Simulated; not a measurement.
# N_Si (+2) in a 72-atom cell of Si (Fd-3m), part 2 of 2

How does the lattice of Si (Fd-3m) respond to N_Si at charge +2, and which states lie at the filling edge? The model is a cell of 72 host atoms with 1 Si taken out and 1 N put in.

Plane-wave PAW DFT, PBEsol; relaxation and single points of a defect supercell at fixed charge in a uniform background.

So far: The starting structure; Relaxing the atoms, PBEsol.

## (3) Single point on the relaxed structure

Level of this step: plane-wave PAW DFT, PBEsol; single point of a charged defect supercell on the structure relaxed with PBEsol.

This run also reports how far each state near the gap is spread, and the spin density at the nuclei.

The input, qp2_M1.point/input.yaml:

```yaml
crystal:
  checkpoint: "../qp2_M1.relax.run"
  host: checkpoint
total_charge: 2
basis:
  ecutwfc: 420
  xc_grid: 2
hamiltonian:
  xc: pbesol
kpoints:
  mp_grid: { grid: [1, 1, 1], shift: [0.25, 0.25, 0.25] }
magnetization:
  spin_polarized: true
  initial_magnetization: 1
  spin_locking: { lock_magnetization: hard }
scf:
  occupations: { method: fixed }
  max_iter: 60
output:
  forces: true
  eigenvalues: true
  charged_corrections:
    epsilon: 13.29
    static_epsilon: 13.29
    defect_position: [0.583333, 0.583333, 0.4375]
  eigenstates: { localisation: true }
  populations: true
  efg: {}
checkpoint:
  read: "../qp2_M1.relax.run"
  write: "../qp2_M1.point.run"
  compress: false
  write_wavefunctions: false
  write_every: 100000
```

Started as:

```console
dft run input.yaml --threads 4 --pin off --max-ram 6594MiB --backend cpu --events-out ev --progress --plain --runs-dir out
```

Numbers of over 12 decimals in the logs are rounded to 6 here.

The program printed:

```text
[...]
crystal.checkpoint: the structure is that of <dir>, a `relax` run, at its step 6: its result, under pbesol at a charge of 2 e; 72 atoms read, 0 with a starting moment; crystal.structure_sha256 for this input is
[...]
Crystal: 72 atoms, lattice volume = 1443.893 Å³
Basis set: ecut = 420 eV, 28153 PW (Γ), exchange–correlation on 160×160×216 points (8 copies of the dense FFT grid, shifted against one another)
Bands: 216, of which v1, the nominal top of the filled ones, is band 144 counted from 1 (143 counted from 0)
Symmetry: 1 space group operations
[...]
k-points: 1
[...]
Stability of the state it starts from, as read at its close in the collinear treatment: not read negative (Ritz values of 1 − χ₀K, real part plus size of imaginary part, from 1.1 to 1.3, by its mixing steps under no symmetry); [...]
Starting moments: Σ|m| = 1 μB on 72 of 72 sites; this step starts from the density that it was given
[...]
SCF iter   1: F=—  HF=-44512.205895 eV  |F-HF|=—  |Δ(HF+E_count)|=         —  Δρ=1.50e-7 (↑1.30e-7 ↓1.50e-7)  dr2=1.15e-9  dr2_m=4.88e-11  M=1.000 μB ∫|m|=1.068 μB  β_m=0.30  ethr=1.26e-12  ⟨swp⟩=4.0  Hψ=1004  notcnv=0
[...]
SCF iter   2: F=-44512.205895 eV  HF=-44512.205895 eV  |F-HF|=1.75e-10  |Δ(HF+E_count)|=  1.89e-10  Δρ=1.14e-7 (↑9.85e-8 ↓1.14e-7)  dr2=6.80e-10  dr2_m=2.65e-11  M=1.000 μB ∫|m|=1.068 μB  ethr=1.00e-12  ⟨swp⟩=1.0  Hψ=440  notcnv=0
SCF 1 converged in 2 iterations: F = -44512.205895 eV  dr2 = 6.80e-10
[...]
SCF converged after 2 iterations
[...]
Magnetization: 1.0000 μB (144.0000 up, 143.0000 down)
Absolute magnetization: 1.0714 μB (∫|ρ↑−ρ↓|, with the PAW one-centre terms)
[...]
Per-site moments (μB) at R_I (Å): [(0.00895951, 0.967450), (0.00838783, 0.969877), (0.00811678, 0.969180), [... 69 left out ...]
Free energy (F): -44512.205895 eV
[...]
Internal energy: -44512.205895 eV  (E = F + TS)
E sigma→0 (E₀):  -44512.205895 eV
Fermi energy:    5.935531 (↑ 5.935531, ↓ 5.896468) eV
[...]
--- Forces (eV/Å), atoms counted from 1 ---
  atom   1  Si    -0.00115036    -0.00040219     0.00052030
  atom   2  Si     0.00135930    -0.00190113    -0.00033353
  [... 10 atoms left out ...]
  atom  13  Si    -0.00034824    -0.00091386    -0.00013026
  [... 15 atoms left out ...]
  atom  29  Si    -0.00177558    -0.00009862    -0.00094398
  [... 3 atoms left out ...]
  atom  33  Si     0.00046084     0.00046282     0.00177431
  [... 1 atom left out ...]
  atom  35  N      0.00893984     0.00501459     0.00480363
  atom  36  Si    -0.00661183    -0.00568981    -0.00546746
  [... 1 atom left out ...]
  atom  38  Si     0.00136115    -0.00339166     0.00213137
  [... 2 atoms left out ...]
  atom  41  Si    -0.00173448     0.00029748     0.00008462
  [... 2 atoms left out ...]
  atom  44  Si    -0.00247059     0.00298381    -0.00314697
  [... 12 atoms left out ...]
  atom  57  Si    -0.00068478    -0.00067741    -0.00046274
  [... 2 atoms left out ...]
  atom  60  Si    -0.00023049    -0.00042756     0.00299544
  [... 12 atoms left out ...]
  max |Σ_I F_I| component: 2.39e-6 eV/Å
--- PAW observables at the nuclei: V_zz in 10²¹ V/m², potentials from the cell's mean, atoms counted from 1 ---
  [... 24 lines on atoms farther from the defect left out ...]
  atom  13  Si V_zz =    -1.369576   η = 0.9067   by run symmetry: allowed
            electrostatic potential = -1358.146358 V   contact ρ = 12761.520528 e/Å³   contact ρ_s (e/Å³): all electrons -0.000207, valence +0.001689
  [... 30 lines on atoms farther from the defect left out ...]
  atom  29  Si V_zz =    -1.371294   η = 0.9066   by run symmetry: allowed
[...]
atom  33  Si V_zz =    -2.561397   η = 0.3845   by run symmetry: allowed
[...]
atom  35  N  V_zz =    +0.892283   η = 0.3044   by run symmetry: allowed
[...]
atom  36  Si V_zz =    +6.495227   η = 0.3178   by run symmetry: allowed
[...]
atom  38  Si V_zz =    +5.807161   η = 0.3985   by run symmetry: allowed
[...]
atom  41  Si V_zz =    +1.741481   η = 0.9129   by run symmetry: allowed
[...]
atom  44  Si V_zz =    +5.747385   η = 0.0822   by run symmetry: allowed
[...]
atom  57  Si V_zz =    +1.739023   η = 0.9157   by run symmetry: allowed
[...]
atom  60  Si V_zz =    +5.714202   η = 0.0839   by run symmetry: allowed
[...]
--- Charged-cell corrections in eV (Makov–Payne, q = +2.000 e, ε = 13.290) ---
[...]
E_corr1          = +0.544943  (monopole, q²α_M/2εL)
[...]
--- Band table (eV) ---
[...]
--- Löwdin populations: 72 sites ---
  site symbol       q [e]    m [muB]
     0     Si      3.9384     0.0169
     1     Si      3.9364     0.0150
  [... 10 atoms left out ...]
    12     Si      3.9564     0.0112
  [... 15 atoms left out ...]
    28     Si      3.9562     0.0112
  [... 3 atoms left out ...]
    32     Si      3.9494     0.0030
  [... 1 atom left out ...]
    34      N      5.6671     0.0198
    35     Si      3.6795     0.0065
  [... 1 atom left out ...]
    37     Si      3.6643     0.0039
  [... 2 atoms left out ...]
    40     Si      3.9545     0.0046
  [... 2 atoms left out ...]
    43     Si      3.6693     0.0167
  [... 12 atoms left out ...]
    56     Si      3.9545     0.0046
  [... 2 atoms left out ...]
    59     Si      3.6689     0.0166
  [... 12 atoms left out ...]
  spilling = 0.009013 (of n_electrons = 287.000000)
```

Elapsed: 31 s, on 4 threads of Arm Neoverse V2, shared host; peak memory 3.2 GiB; 2 min of CPU time.

States next to the filling edge at the first k-point, on the run's own zero (eigenstates.tsv). The participation number counts the atoms that a state is spread over, of 72; bands count from 0.

```
spin  band  energy (eV)  occupation  participation  largest share on  share
down   137        5.152        1.00           57.1               Si3   0.03
down   138        5.182        1.00           56.9              Si16   0.03
down   139        5.316        1.00           66.2              Si72   0.02
down   140        5.377        1.00           66.4               Si7   0.02
down   141        5.512        1.00           64.4              Si42   0.02
down   142        5.896        1.00           65.3               Si7   0.02
down   143        5.986        0.00           67.6              Si51   0.02
down   144        6.191        0.00           23.4               N35   0.09
down   145        6.812        0.00           64.7              Si36   0.03
down   146        7.032        0.00           69.0              Si40   0.02
down   147        7.227        0.00           67.0              Si36   0.02
  up   138        5.162        1.00           60.5              Si16   0.03
  up   139        5.282        1.00           65.6               Si4   0.02
  up   140        5.364        1.00           65.4               Si7   0.02
  up   141        5.502        1.00           64.3              Si42   0.02
  up   142        5.888        1.00           65.3               Si7   0.02
  up   143        5.936        1.00           67.8              Si51   0.02
  up   144        6.173        0.00           22.9               N35   0.09
  up   145        6.801        0.00           64.4              Si36   0.03
  up   146        7.021        0.00           68.9              Si40   0.02
  up   147        7.215        0.00           66.9              Si36   0.02
  up   148        7.380        0.00           41.2              Si44   0.05
```

Under PBEsol at one point at (¼, ¼, ¼), the highest filled state is spin up, spread over 68 of 72 atoms, and the lowest empty one, 0.05 eV above it, is spin down, spread over 68 of 72 atoms.

Valence electrons by atom (Löwdin), nearest atoms first, with the excess over far atoms of the same element, which can also hold differences between inequivalent host sites (the log counts sites from 0):

| atom | distance from the centre (Å) | electrons | excess |
| --- | --- | --- | --- |
| N35 | 0.01 | 5.667 | - |
| Si38 | 1.99 | 3.664 | -0.273 |
| Si60 | 2.04 | 3.669 | -0.269 |
| Si44 | 2.04 | 3.669 | -0.268 |
| Si36 | 2.04 | 3.680 | -0.258 |
| Si13 | 3.72 | 3.956 | 0.019 |
| Si29 | 3.72 | 3.956 | 0.019 |
| Si57 | 3.74 | 3.955 | 0.017 |

The atoms' spheres hold 0.52 of the 1 μB, none over 0.02 μB.

Isotropic hyperfine couplings from the contact spin densities (Fermi contact term with core polarisation, no dipolar part), the largest:

| atom | isotope | distance from the centre (Å) | contact spin density (e/Å³) | A (MHz) |
| --- | --- | --- | --- | --- |
| Si60 | 29Si | 2.04 | 0.0888 | -11.7 |
| Si44 | 29Si | 2.04 | 0.0888 | -11.7 |
| N35 | 14N | 0.01 | 0.203 | 9.7 |
| Si38 | 29Si | 1.99 | 0.0529 | -7.0 |
| Si34 | 29Si | 5.86 | 0.0370 | -4.9 |
| Si40 | 29Si | 5.92 | 0.0359 | -4.7 |
| Si26 | 29Si | 5.84 | 0.0266 | -3.5 |
| Si10 | 29Si | 5.84 | 0.0264 | -3.5 |
| Si28 | 29Si | 5.91 | 0.0258 | -3.4 |
| Si12 | 29Si | 5.91 | 0.0256 | -3.4 |

From the caveats of place-levels on the PBEsol run of this state at one point at (¼, ¼, ¼), each cut to its opening words:

- charge +2 (1 μB): how wide its charge is, is not read beside other atoms or cores, and a band state would take no correction
- charge +2 (1 μB): a band-filling correction moves a carrier to the host's band edge, which changes its energy by -0.468 eV

## (4) Results

```json
{
  "charge": "+2",
  "total moment": "1.00 μB, locked in the input",
  "energy gained in the first finished relaxation of this state as set up": "2.75 eV, from the randomly displaced start",
  "largest displacement from the ideal sites": "0.36 Å",
  "neighbours of N35": "Si 1.99, Si 2.03, Si 2.03, Si 2.05, Si 3.72, Si 3.72, Si 3.74, Si 3.74, Si 3.76, Si 3.76, Si 3.76, Si 3.77, Si 3.77, Si 3.77 Å",
  "move of N35 off its site": "0.01 Å",
  "highest filled state at the first k-point": "spin up, spread over 68 of 72 atoms",
  "lowest empty state at the first k-point": "0.05 eV above it, spin down, spread over 68 of 72 atoms"
}
```

In words: At charge +2 the cell relaxes by 2.75 eV from its start (a figure that depends in part on that start) in its first finished relaxation; after the last one (PBEsol) atoms stand up to 0.36 Å from the ideal sites; at the first k-point the highest filled state is spread over 68 of 72 atoms and the lowest empty one lies 0.05 eV above it. place-levels (PBEsol) holds charge +2 at 1 μB, and puts (+2/+1) at -0.02 eV (with band filling) above the valence top, with a gap of 0.43 eV. The energy fell by 2.747 eV from the randomly displaced start; against the sites as typed, Si38 ends farthest off, by 0.36 Å. Under PBEsol at one point at (¼, ¼, ¼), the place-levels run that reads this state adds a band-filling term of -0.47 eV, which it does where it finds carriers beyond a band edge of the host. Under PBEsol the spin or a carrier reads as spread out; as far as it is, those hyperfine couplings shrink as the cell grows and aren't those of a centre alone. Keep in mind: one k-point off the zone centre stands for the whole zone; PBEsol makes the gap too small and tends to spread out bound carriers.

[Logs are printed without paths, hosts, clocks, repeated set-up lines and the standing remarks that a program may print on its own settings, such as how far it seeks lower states.]

[Hosts, paths, dates, database ids (printed as entryN), source tags and the programs' standing remarks are cut or masked in the printed files.]

[A defect's name tells the site on which it was built; relaxed atoms can leave that site.]

[For some hosts the program warned that the k-mesh of the response run may be too coarse for force constants and the static dielectric constant; such warnings are not shown here.]
